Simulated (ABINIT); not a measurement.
AgBr (F-43m), treated twice.

The structure is cubic, space group F-43m (No. 216). Conventional cell: a = 6.240 Å, b = 6.240 Å, c = 6.240 Å, α = 90.00°, β = 90.00°, γ = 90.00°. Nearest to Ag lie 4 Br at 2.70 Å. Nearest to Br lie 4 Ag at 2.70 Å. Farther neighbours and most contacts between anions are not listed.

```xyz
2
Lattice="0.0000 3.1199 3.1199 3.1199 0.0000 3.1199 3.1199 3.1199 0.0000" Properties=species:S:1:pos:R:3 pbc="T T T"
Ag    0.0000    0.0000    0.0000
Br    4.6798    4.6798    4.6798
```

The cell and positions are those that the Materials Project relaxed with its own functionals (PBE, PBE+U or r2SCAN), kept fixed. This is not the form that AgBr usually takes at ambient conditions.

The first (ABINIT, G0W0 on LDA, norm-conserving files, 4×4×4 mesh, 69 bands, screening to 106.1 eV, Godby-Needs plasmon pole) moved the gap on the mesh from 0.79 eV to 2.06 eV.

**Question.** What gap does the second give (ABINIT, evGW on LDA, norm-conserving files, 4×4×4 mesh, 69 bands, screening to 106.1 eV, Godby-Needs plasmon pole, carried to self-consistency)?

2.87 eV, that is +0.81 eV from the first. Updating W too weakens the screening and widens the gap further.

The 4×4×4 mesh is coarse for this cell, which bears on the long-range parts of exchange and screening.

In the updated screening the q = 0 part is built from Kohn-Sham bands under a rigid shift, the other q from the quasiparticle levels.

Wall times in the study that this comes from, which may hold more runs than are used here (ABINIT, LDA, AgBr, 2 atoms, cutoff 39 Ha), all on 8 MPI ranks of Arm Neoverse V1, shared host:

| run | k-mesh | bands | screening cutoff | frequencies | runs | wall time |
| --- | --- | --- | --- | --- | --- | --- |
| SCF | 6×6×6 | – | – | – | 1 | 9 s |
| states at fixed density | 4×4×4 | 75 | – | – | 1 | 12 s |
| screening | 4×4×4 | 69 | 3.9 Ha | plasmon pole | 1 | 12 s |
| G0W0 self-energy | 4×4×4 | 69 | 3.9 Ha | plasmon pole | 1 | 3.6 s |
| screening, one cycle | 4×4×4 | 69 | 3.9 Ha | plasmon pole | 8 | 4 to 11 s each |
| evGW self-energy, one cycle | 4×4×4 | 69 | 3.9 Ha | plasmon pole | 4 | 49 to 51 s each |

Each time is that of one step. Some steps read the files of earlier runs, which need not all be listed here.

[Paths, hosts, dates, memory and timing lines, banners, echoed tables and standing remarks are left out of the program output.]

[Logs are printed without paths, hosts, clocks, repeated set-up lines and the standing remarks that a program may print on its own settings, such as how far it seeks lower states.]

[Runs of the session that timed out or met a known fault of the program may be left out.]

[Hosts, paths, dates, database ids (printed as entryN), source tags and the programs' standing remarks are cut or masked in the printed files.]

[G0W0 gaps are taken among the corrected bands and points alone; a level outside them can change the order at an edge.]

[Where the unnamed code stands beside ABINIT at settings called matched, ABINIT's density can come from a denser mesh and the files from another edition; pairs whose starting gaps differed by over 0.03 eV were left out, so agreement reads better than it is.]
